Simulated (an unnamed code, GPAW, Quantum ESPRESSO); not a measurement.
# Bands by layer and vacuum level of the (100) face of CsCl-type TiAl (slab Ti3Al2), part 3 of 6

Aim: the bands that angle-resolved photoemission would see on the (100) face of CsCl-type TiAl (slab Ti3Al2), and the vacuum level.

unnamed code, Quantum ESPRESSO 7.5 and GPAW 26.7.0; DFT, PBEsol, plane-wave PAW, default files, scalar-relativistic (the session's first sound run).

So far, work function, upper face (eV): step 2 (relaxing the atoms) 4.07.

## 3. Layer-resolved bands, DOS and potential (continued)

Shapes are the site's partial DOS without matrix elements, which overweights lines from ligand s bands. Emission peaks, by row:

| line | energy (eV) | height (%) |
| --- | --- | --- |
| Ti L-alpha | -5 | 9.112 |
| Ti L-alpha | -0.25 | 100 |
| Al K-beta | -2.3 | 100 |
| Al K-beta, E along x | -5.65 | 28.04 |
| Al K-beta, E along x | -2.75 | 100.1 |
| Al K-beta, E along y | -5.65 | 28.04 |
| Al K-beta, E along y | -2.75 | 100.1 |
| Al K-beta, E along z | -2.05 | 136.7 |
| Al L2,3 | -6.8 | 68.6 |
| Al L2,3 | -5.5 | 100 |
| Al L2,3 | -2.15 | 32.95 |
| Al L2,3 | -0.15 | 14.2 |

The spectra weight each projected shell by its atomic cross section (Dirac–Hartree–Slater) and angular factor, for unpolarised light with the analyser at 60° from the beam. Broadening, on top of any smearing of the DOS itself: a Gaussian of 0.1 eV and a Lorentzian of 0.1 eV plus 0 times the binding energy (full widths), Fermi edge at 20 K. Each atom is damped by exp[−depth/(λ cos θ)], θ = 30° from the normal, λ from the universal curve. Curves are cut 10 eV under the photon energy, above any shell that the free atom's threshold puts out of reach, or at the lower edge of the window: 10.5 eV at 21.2 eV, 10.5 eV at 100 eV, 10.5 eV at 1486.7 eV, 10.5 eV at 2150 eV and 10.5 eV at 5414.7 eV. A star in tables and legends marks shells that hold the states left over by the projection (1.7 % of the filled ones), a stand-in for orbitals that the files don't project on. Dipole terms alone, which is rough above 3 keV; no background, satellites or final-state effects.

Share of each shell in the spectrum's area (%), by photon energy:

| shell | 21.2 eV | 100 eV | 1486.7 eV | 2150 eV | 5414.7 eV |
| --- | --- | --- | --- | --- | --- |
| Ti 4s | 0.8 | 1.1 | 21.9 | 28.9 | 44.6 |
| Ti 3d | 96.4 | 92.3 | 35.8 | 23.9 | 6.2 |
| Al 3s | 1.4 | 2.5 | 33.3 | 39.5 | 45.4 |
| Al 3p | 1.3 | 4.0 | 7.9 | 6.6 | 3.1 |

Regions along c: top from 10.9 to 16.8 Å, middle from 8.5 to 10.9 Å.

States with weight above 0.08 nearest the zero at M of the zone, within the window kept, -8.0 to 0.9 eV (levels that the program groups as degenerate share a row):

| E (eV) | weight, total | weight, top | weight, middle |
| --- | --- | --- | --- |
| -4.50 | 1.00 | 0.15 | 0.70 |
| -2.96 | 1.00 | 0.48 | 0.04 |
| -2.90 | 2.00 | 0.61 | 0.77 |
| -2.42 | 2.00 | 0.74 | 0.52 |
| -2.27 | 1.00 | 0.40 | 0.20 |
| -0.98 | 1.00 | 0.32 | 0.36 |
| 0.40 | 1.00 | 0.47 | 0.07 |
| 0.70 | 2.00 | 0.67 | 0.66 |

States with weight above 0.08 nearest the zero at Γ of the zone, within the window kept, -8.0 to 0.9 eV (levels that the program groups as degenerate share a row):

| E (eV) | weight, total | weight, top | weight, middle |
| --- | --- | --- | --- |
| -7.18 | 1.00 | 0.43 | 0.15 |
| -4.46 | 1.00 | 0.32 | 0.35 |
| -2.37 | 1.00 | 0.42 | 0.16 |
| -1.32 | 1.00 | 0.28 | 0.43 |
| -1.26 | 1.00 | 0.21 | 0.58 |
| -0.81 | 1.00 | 0.50 | 0.01 |
| -0.48 | 1.00 | 0.31 | 0.38 |
| 0.05 | 1.00 | 0.49 | 0.01 |
| 0.05 | 1.00 | 0.50 | 0.00 |
| 0.34 | 2.00 | 0.52 | 0.95 |

States with weight above 0.08 nearest the zero at X of the zone, within the window kept, -8.0 to 0.9 eV (levels that the program groups as degenerate share a row):

| E (eV) | weight, total | weight, top | weight, middle |
| --- | --- | --- | --- |
| -1.20 | 1.00 | 0.30 | 0.41 |
| -0.40 | 1.00 | 0.28 | 0.45 |
| -0.34 | 1.00 | 0.39 | 0.23 |
| -0.27 | 1.00 | 0.47 | 0.07 |
| -0.09 | 1.00 | 0.49 | 0.01 |
| 0.18 | 1.00 | 0.35 | 0.30 |
| 0.31 | 1.00 | 0.14 | 0.71 |
| 0.72 | 1.00 | 0.50 | 0.00 |
| 0.84 | 1.00 | 0.27 | 0.46 |
| 0.87 | 1.00 | 0.38 | 0.25 |

The largest force component on a free atom is 0.025 eV/Å, so the atoms are at rest for these settings too. At the Fermi level the DOS is 9.49 states/eV a cell, and on the broadened curves Ti 3d holds 81 % of the total there.

## 4. The same cell in Quantum ESPRESSO

This step: DFT, PBEsol, plane waves, ultrasoft GBRV pseudopotentials, scalar-relativistic (Quantum ESPRESSO 7.5).

The main run's cell is run in Quantum ESPRESSO, with other potentials, to see which digits hang on the program.

scf.in reads:

```
&control
  calculation = 'scf'
  prefix = 'pes'
  outdir = './tmp'
  pseudo_dir = './pp'
  tprnfor = .true.
/
&system
  ibrav = 0
  nat = 5
  ntyp = 2
  ecutwfc = 40.0
  ecutrho = 200.0
  occupations = 'smearing'
  nbnd = 29
  smearing = 'fd'
  degauss = 0.00367
/
&electrons
  conv_thr = 5e-09
  mixing_beta = 0.3
  electron_maxstep = 120
  mixing_mode = 'local-TF'
/
ATOMIC_SPECIES
Ti 47.8670 ti_pbesol_v1.4.uspp.F.UPF
Al 26.9815 al_pbesol_v1.uspp.F.UPF
CELL_PARAMETERS angstrom
 3.179064000 0.000000000 0.000000000
 0.000000000 3.179064000 0.000000000
 0.000000000 0.000000000 19.358128000
ATOMIC_POSITIONS crystal
Ti 1.000000000 1.000000000 0.658719645
Al 0.500000000 0.500000000 0.581489569
Ti 1.000000000 1.000000000 0.500000000
Al 0.500000000 0.500000000 0.418510431
Ti 1.000000000 1.000000000 0.341280355
K_POINTS automatic
12 12 1 0 0 0
```

On the command line:

```console
OMP_NUM_THREADS=1 mpirun -n 8 pw.x -nk 8 -in scf.in > scf.out
```

Numbers of over 12 decimals in the logs are rounded to 6 here.

What it wrote:

```text
Program PWSCF v.7.5 starts

     This program is part of the open-source Quantum ESPRESSO suite
     for quantum simulation of materials; please cite
         "P. Giannozzi et al., J. Phys.:Condens. Matter 21 395502 (2009);
         "P. Giannozzi et al., J. Phys.:Condens. Matter 29 465901 (2017);
         "P. Giannozzi et al., J. Chem. Phys. 152 154105 (2020);
          URL
     in publications or presentations arising from this work. More details at

     Parallel version (MPI & OpenMP), running on       8 processor cores
     Number of MPI processes:                 8
     Threads/MPI process:                     1

     MPI processes distributed on     1 nodes
     2733 MiB available memory on the printing compute node when the environment starts

     Current dimensions of program PWSCF are:
     Max number of different atomic species (ntypx) = 10
     Max number of k-points (npk) =  40000
     Max angular momentum in pseudopotentials (lmaxx) =  4
     Message from routine setup:
     using ibrav=0 with symmetry is DISCOURAGED, use correct ibrav instead

     K-points division:     npool     =       8
     Subspace diagonalization in iterative solution of the eigenvalue problem:
     a serial algorithm will be used

     G-vector sticks info
     --------------------
     sticks:   dense  smooth     PW     G-vecs:    dense   smooth      PW
     Sum         577     465    145                63197    45003    7859

     Using Slab Decomposition

     bravais-lattice index     =            0
     lattice parameter (alat)  =       6.0076  a.u.
     unit-cell volume          =    1320.2571 (a.u.)^3
     number of atoms/cell      =            5
     number of atomic types    =            2
     number of electrons       =        42.00
     number of Kohn-Sham states=           29
     kinetic-energy cutoff     =      40.0000  Ry
     charge density cutoff     =     200.0000  Ry
     scf convergence threshold =      5.0E-09
     mixing beta               =       0.3000
     number of iterations used =            8  local-TF  mixing
     Exchange-correlation= SLA  PW   PSX  PSC
                           (   1   4  10   8   0   0   0)

     celldm(1)=   6.007560  celldm(2)=   0.000000  celldm(3)=   0.000000
     celldm(4)=   0.000000  celldm(5)=   0.000000  celldm(6)=   0.000000

     crystal axes: (cart. coord. in units of alat)
               a(1) = (   1.000000   0.000000   0.000000 )
               a(2) = (   0.000000   1.000000   0.000000 )
               a(3) = (   0.000000   0.000000   6.089254 )

     reciprocal axes: (cart. coord. in units 2 pi/alat)
               b(1) = (  1.000000  0.000000  0.000000 )
               b(2) = (  0.000000  1.000000  0.000000 )
               b(3) = (  0.000000  0.000000  0.164224 )

     PseudoPot. # 1 for Ti read from file:
     ./pp/ti_pbesol_v1.4.uspp.F.UPF
     Pseudo is Ultrasoft + core correction, Zval = 12.0
     Generated by new atomic code, or converted to UPF format
     Using radial grid of  851 points,  6 beta functions with:
                l(1) =   0
                l(2) =   0
                l(3) =   1
                l(4) =   1
                l(5) =   2
                l(6) =   2
     Q(r) pseudized with  6 coefficients,  rinner =    1.000   1.000   1.000
                                                       1.000   1.000

     PseudoPot. # 2 for Al read from file:
     ./pp/al_pbesol_v1.uspp.F.UPF
     Pseudo is Ultrasoft + core correction, Zval =  3.0
     Generated by new atomic code, or converted to UPF format
     Using radial grid of  893 points,  3 beta functions with:
                l(1) =   0
                l(2) =   1
                l(3) =   2
     Q(r) pseudized with  8 coefficients,  rinner =    0.900   0.900   0.900
                                                       0.900   0.900

     atomic species   valence    mass     pseudopotential
     Ti               12.00    47.86700     Ti( 1.00)
     Al                3.00    26.98150     Al( 1.00)

     16 Sym. Ops., with inversion, found

   Cartesian axes

     site n.     atom                  positions (alat units)
         1        Ti     tau(   1) = (   1.0000000   1.0000000   4.0111112  )
         2        Al     tau(   2) = (   0.5000000   0.5000000   3.5408377  )
         3        Ti     tau(   3) = (   1.0000000   1.0000000   3.0446270  )
         4        Al     tau(   4) = (   0.5000000   0.5000000   2.5484163  )
         5        Ti     tau(   5) = (   1.0000000   1.0000000   2.0781427  )

     number of k points=    28  Fermi-Dirac smearing, width (Ry)=  0.0037
                       cart. coord. in units 2pi/alat
        k(    1) = (   0.0000000   0.0000000   0.0000000), wk =   0.0138889
        k(    2) = (   0.0000000   0.0833333   0.0000000), wk =   0.0555556
        k(    3) = (   0.0000000   0.1666667   0.0000000), wk =   0.0555556
        k(    4) = (   0.0000000   0.2500000   0.0000000), wk =   0.0555556
        k(    5) = (   0.0000000   0.3333333   0.0000000), wk =   0.0555556
        k(    6) = (   0.0000000   0.4166667   0.0000000), wk =   0.0555556
        k(    7) = (   0.0000000  -0.5000000   0.0000000), wk =   0.0277778
        k(    8) = (   0.0833333   0.0833333   0.0000000), wk =   0.0555556
        k(    9) = (   0.0833333   0.1666667   0.0000000), wk =   0.1111111
        k(   10) = (   0.0833333   0.2500000   0.0000000), wk =   0.1111111
        k(   11) = (   0.0833333   0.3333333   0.0000000), wk =   0.1111111
        k(   12) = (   0.0833333   0.4166667   0.0000000), wk =   0.1111111
        k(   13) = (   0.0833333  -0.5000000   0.0000000), wk =   0.0555556
        k(   14) = (   0.1666667   0.1666667   0.0000000), wk =   0.0555556
        k(   15) = (   0.1666667   0.2500000   0.0000000), wk =   0.1111111
        k(   16) = (   0.1666667   0.3333333   0.0000000), wk =   0.1111111
[...]
k(   21) = (   0.2500000   0.4166667   0.0000000), wk =   0.1111111
        k(   22) = (   0.2500000  -0.5000000   0.0000000), wk =   0.0555556
        k(   23) = (   0.3333333   0.3333333   0.0000000), wk =   0.0555556
        k(   24) = (   0.3333333   0.4166667   0.0000000), wk =   0.1111111
        k(   25) = (   0.3333333  -0.5000000   0.0000000), wk =   0.0555556
        k(   26) = (   0.4166667   0.4166667   0.0000000), wk =   0.0555556
        k(   27) = (   0.4166667  -0.5000000   0.0000000), wk =   0.0555556
        k(   28) = (  -0.5000000  -0.5000000   0.0000000), wk =   0.0138889

     Dense  grid:    63197 G-vectors     FFT dimensions: (  27,  27, 180)

[...]
iteration # 22     ecut=    40.00 Ry     beta= 0.30
     Davidson diagonalization with overlap
     ethr =  2.32E-10,  avg # of iterations =  4.5

     negative rho (up, down):  5.241E-03 0.000E+00

     total energy              =    -370.62096313 Ry
     estimated scf accuracy    <       0.00000002 Ry

     iteration # 23     ecut=    40.00 Ry     beta= 0.30
     Davidson diagonalization with overlap
     ethr =  4.07E-11,  avg # of iterations =  4.2

     negative rho (up, down):  5.244E-03 0.000E+00

     total energy              =    -370.62096313 Ry
     estimated scf accuracy    <       0.00000006 Ry

     iteration # 24     ecut=    40.00 Ry     beta= 0.30
     Davidson diagonalization with overlap
     ethr =  4.07E-11,  avg # of iterations =  3.8

     negative rho (up, down):  5.241E-03 0.000E+00

     End of self-consistent calculation

          k = 0.0000 0.0000 0.0000 (  5577 PWs)   bands (ev):

   -54.2425 -54.2423 -53.9037 -30.7054 -30.6891 -30.4920 -30.4920 -30.4917
   -30.4917 -30.2791 -30.2143 -30.2143  -6.0241  -4.5363  -1.8172   0.2962
     1.3495   1.4148   1.8570   2.1817   2.7097   2.7115   2.9923   2.9923
     3.6443   3.6443   4.4347   4.4347   4.4982

          k = 0.0000 0.0833 0.0000 (  5620 PWs)   bands (ev):

   -54.2415 -54.2414 -53.9027 -30.7042 -30.6880 -30.5027 -30.5024 -30.4910
   -30.4908 -30.2778 -30.2259 -30.2133  -5.9174  -4.4481  -1.6996   0.3631
     1.3680   1.4012   1.8296   2.2244   2.6101   2.6718   3.0188   3.0824
     3.6459   3.6539   4.3005   4.3840   4.4768

          k = 0.0000 0.1667 0.0000 (  5606 PWs)   bands (ev):

   -54.2390 -54.2388 -53.8999 -30.7008 -30.6849 -30.5319 -30.5316 -30.4885
   -30.4883 -30.2744 -30.2574 -30.2105  -5.6020  -4.1905  -1.3559   0.5322
     1.1381   1.5275   1.6616   2.3335   2.5114   2.5964   3.0925   3.2406
     3.6215   3.7476   4.0369   4.1334   4.2429

          k = 0.0000 0.2500 0.0000 (  5610 PWs)   bands (ev):

   -54.2354 -54.2352 -53.8962 -30.6961 -30.6806 -30.5716 -30.5712 -30.4851
   -30.4848 -30.3001 -30.2697 -30.2066  -5.0921  -3.7856  -0.8143   0.5431
     0.6037   1.4340   1.7166   2.4406   2.5585   2.5846   3.1961   3.2713
     3.4682   3.9509   3.9593   3.9597   3.9662

          k = 0.0000 0.3333 0.0000 (  5624 PWs)   bands (ev):

   -54.2319 -54.2317 -53.8924 -30.6915 -30.6763 -30.6110 -30.6106 -30.4816
   -30.4814 -30.3426 -30.2649 -30.2027  -4.4127  -3.2752  -0.3910  -0.0732
     0.1969   1.6125   1.9278   2.3904   2.6259   2.6321   3.0868   3.2231
     3.3012   3.7075   3.7712   3.9837   4.1624

          k = 0.0000 0.4167 0.0000 (  5610 PWs)   bands (ev):

   -54.2293 -54.2291 -53.8896 -30.6880 -30.6731 -30.6398 -30.6393 -30.4791
[...]
3.3693   3.5491   3.5979   4.0044   4.4033

          k = 0.0000-0.5000 0.0000 (  5632 PWs)   bands (ev):

[...]
3.3790   3.5095   3.5364   4.0154   4.5022

          k = 0.0833 0.0833 0.0000 (  5629 PWs)   bands (ev):

[...]
3.5646   3.7161   4.2701   4.2717   4.3849

          k = 0.0833 0.1667 0.0000 (  5623 PWs)   bands (ev):

[...]
3.5092   3.6906   4.0330   4.1083   4.1822

          k = 0.0833 0.2500 0.0000 (  5613 PWs)   bands (ev):

[...]
3.4126   3.7018   3.7959   3.9231   4.1639

          k = 0.0833 0.3333 0.0000 (  5607 PWs)   bands (ev):

[...]
3.2424   3.6467   3.7263   3.7919   4.3826

          k = 0.0833 0.4167 0.0000 (  5620 PWs)   bands (ev):

[...]
3.2840   3.6050   3.7059   3.8248   4.4895

          k = 0.0833-0.5000 0.0000 (  5622 PWs)   bands (ev):

[...]
3.3608   3.5863   3.7245   3.8336   4.5080

          k = 0.1667 0.1667 0.0000 (  5629 PWs)   bands (ev):

[...]
3.4221   3.5651   3.8532   3.9244   4.1520

          k = 0.1667 0.2500 0.0000 (  5634 PWs)   bands (ev):

[...]
3.4249   3.4588   3.6100   3.6625   4.1218

          k = 0.1667 0.3333 0.0000 (  5635 PWs)   bands (ev):

[...]
3.2840   3.5358   3.5735   3.6817   4.1807

          k = 0.1667 0.4167 0.0000 (  5652 PWs)   bands (ev):

[...]
k = 0.1667-0.5000 0.0000 (  5656 PWs)   bands (ev):

[...]
k = 0.2500 0.2500 0.0000 (  5653 PWs)   bands (ev):

[...]
k = 0.2500 0.3333 0.0000 (  5664 PWs)   bands (ev):

[...]
k = 0.2500 0.4167 0.0000 (  5666 PWs)   bands (ev):

[...]
3.2353   3.5088   3.9135   4.0934   4.2730

          k = 0.2500-0.5000 0.0000 (  5680 PWs)   bands (ev):

[...]
3.3689   3.4882   3.9410   4.4579   4.7394

          k = 0.3333 0.3333 0.0000 (  5668 PWs)   bands (ev):

[...]
3.5582   3.5993   3.6184   3.6893   3.7114

          k = 0.3333 0.4167 0.0000 (  5676 PWs)   bands (ev):

[...]
3.6230   3.6645   3.7033   4.3115   4.5064

          k = 0.3333-0.5000 0.0000 (  5688 PWs)   bands (ev):

[...]
3.6805   3.7033   3.7232   4.8882   4.9711

          k = 0.4167 0.4167 0.0000 (  5694 PWs)   bands (ev):

[...]
-30.6207 -30.3525 -30.3514 -30.2450  -2.1689  -1.1566  -0.1165   0.0294
     0.3123   0.4399   0.5456   1.9937   2.9910   3.3858   3.4298   3.6538
     3.7427   4.4269   4.5094   4.5895   4.6692

          k = 0.4167-0.5000 0.0000 (  5688 PWs)   bands (ev):

   -54.2154 -54.2152 -53.8750 -30.6708 -30.6570 -30.6316 -30.6312 -30.6202
   -30.6198 -30.3628 -30.3504 -30.2438  -1.9820  -0.8434  -0.2501  -0.0316
     0.2590   0.2776   0.5553   1.8752   3.0393   3.3227   3.4460   3.7419
     3.8204   4.5131   4.6667   5.0447   5.2120

          k =-0.5000-0.5000 0.0000 (  5656 PWs)   bands (ev):

   -54.2145 -54.2143 -53.8740 -30.6696 -30.6559 -30.6303 -30.6303 -30.6299
   -30.6299 -30.3612 -30.3612 -30.2426  -1.8569  -0.3176  -0.2498  -0.2498
     0.2258   0.2258   0.3805   1.6986   3.0721   3.3630   3.3630   3.8720
     3.8720   4.9882   5.1648   5.3046   5.3071

     the Fermi energy is     2.6627 ev

!    total energy              =    -370.62096313 Ry
     estimated scf accuracy    <          2.8E-09 Ry
     smearing contrib. (-TS)   =      -0.00572558 Ry
     internal energy E=F+TS    =    -370.61523755 Ry

     The total energy is F=E-TS. E is the sum of the following terms:
     one-electron contribution =   -1355.05708995 Ry
     hartree contribution      =     676.88462803 Ry
     xc contribution           =     -62.03767565 Ry
     ewald contribution        =     369.59490001 Ry

     convergence has been achieved in  24 iterations

     negative rho (up, down):  5.241E-03 0.000E+00

     Forces acting on atoms (cartesian axes, Ry/au):

     atom    1 type  1   force =     0.00000000    0.00000000    0.00002503
     atom    2 type  2   force =     0.00000000    0.00000000   -0.00094160
     atom    3 type  1   force =     0.00000000    0.00000000    0.00000000
     atom    4 type  2   force =     0.00000000    0.00000000    0.00094160
     atom    5 type  1   force =     0.00000000    0.00000000   -0.00002503

     Total force =     0.001332     Total SCF correction =     0.000180
     SCF correction compared to forces is large: reduce conv_thr to get better values

     XML data file, charge density, pseudopotentials, collected wavefunctions

     Called by init_run:

     Called by electrons:

     Called by c_bands:

     Called by *egterg:

     Called by h_psi:

     General routines

     Parallel routines

=------------------------------------------------------------------------------=
   JOB DONE.
=------------------------------------------------------------------------------=
```

This step gave:

```yaml
free_energy: -5042.5551 eV
fermi_energy: 2.663 eV
```

## 5. Quantum ESPRESSO: planar potential

pp.x writes the bare plus Hartree potential and average.x takes its planar mean, whose flat part in the vacuum is the vacuum level.

pp.in reads:

```
&inputpp
  prefix = 'pes'
  outdir = './tmp'
  filplot = 'v.dat'
  plot_num = 11
/
```

average.in reads:

```
1
v.dat
1.0
400
3
3.779
```

On the command line:

```console
OMP_NUM_THREADS=1 pp.x -in pp.in > pp.out
OMP_NUM_THREADS=1 average.x < average.in > average.out
```

What it wrote:

```text
[banner, memory and clock lines left out]
Program POST-PROC v.7.5 starts

          URL

     ./tmp/pes.save/

     IMPORTANT: XC functional enforced from input :
     Exchange-correlation= PBESOL
                           (   1   4  10   8   0   0   0)
     Any further DFT definition will be discarded
     Please, verify this is what you really want

     G-vector sticks info

     Check: negative core charge=   -0.000002

     negative rho (up, down):  5.241E-03 0.000E+00

     Calling punch_plot, plot_num =  11
     Writing data to file  v.dat
     Message from routine chdens:
     namelist plot not found or invalid, exiting
```

Numbers from this step:

```
work function, upper face : 4.109 eV
work function, lower face : 4.109 eV
```

The planar mean, electrostatic potential oscillates, so the rows of the table below give means over windows of 1.36 Å about each position, cut where the curve ends. Its maxima inside the range that stand out by 2 % of the span (Å: eV): 7.5: -5.71, 8.8: -4.97, 10.6: -4.97, 11.9: -5.71. Its minima: 6.6: -14.0, 8.1: -8.75, 9.7: -14.1, 11.3: -8.75, 12.7: -14.0.

From the Fermi level. The planar mean, electrostatic potential by z; means over each step:

| z (Å) | planar mean, electrostatic potential (eV) |
| --- | --- |
| 0.68 | 4.11 |
| 2.04 | 4.10 |
| 3.40 | 4.04 |
| 4.76 | 3.04 |
| 6.12 | -7.06 |
| 7.48 | -8.02 |
| 8.84 | -7.64 |
| 10.20 | -9.01 |
| 11.56 | -7.35 |
| 12.92 | -9.61 |
| 14.28 | 2.18 |
| 15.64 | 3.97 |
| 17.00 | 4.10 |
| 18.36 | 4.11 |

(Continued in part 4 of 6.)

[Logs are printed without paths, hosts, clocks, repeated set-up lines and the standing remarks that a program may print on its own settings, such as how far it seeks lower states.]

[Hosts, paths, dates, database ids (printed as entryN), source tags and the programs' standing remarks are cut or masked in the printed files.]

[Maps of the electrostatic potential energy from the unnamed code leave out the sawtooth potential of an applied field or a dipole correction, so their vacuum need not be flat; work functions include it.]
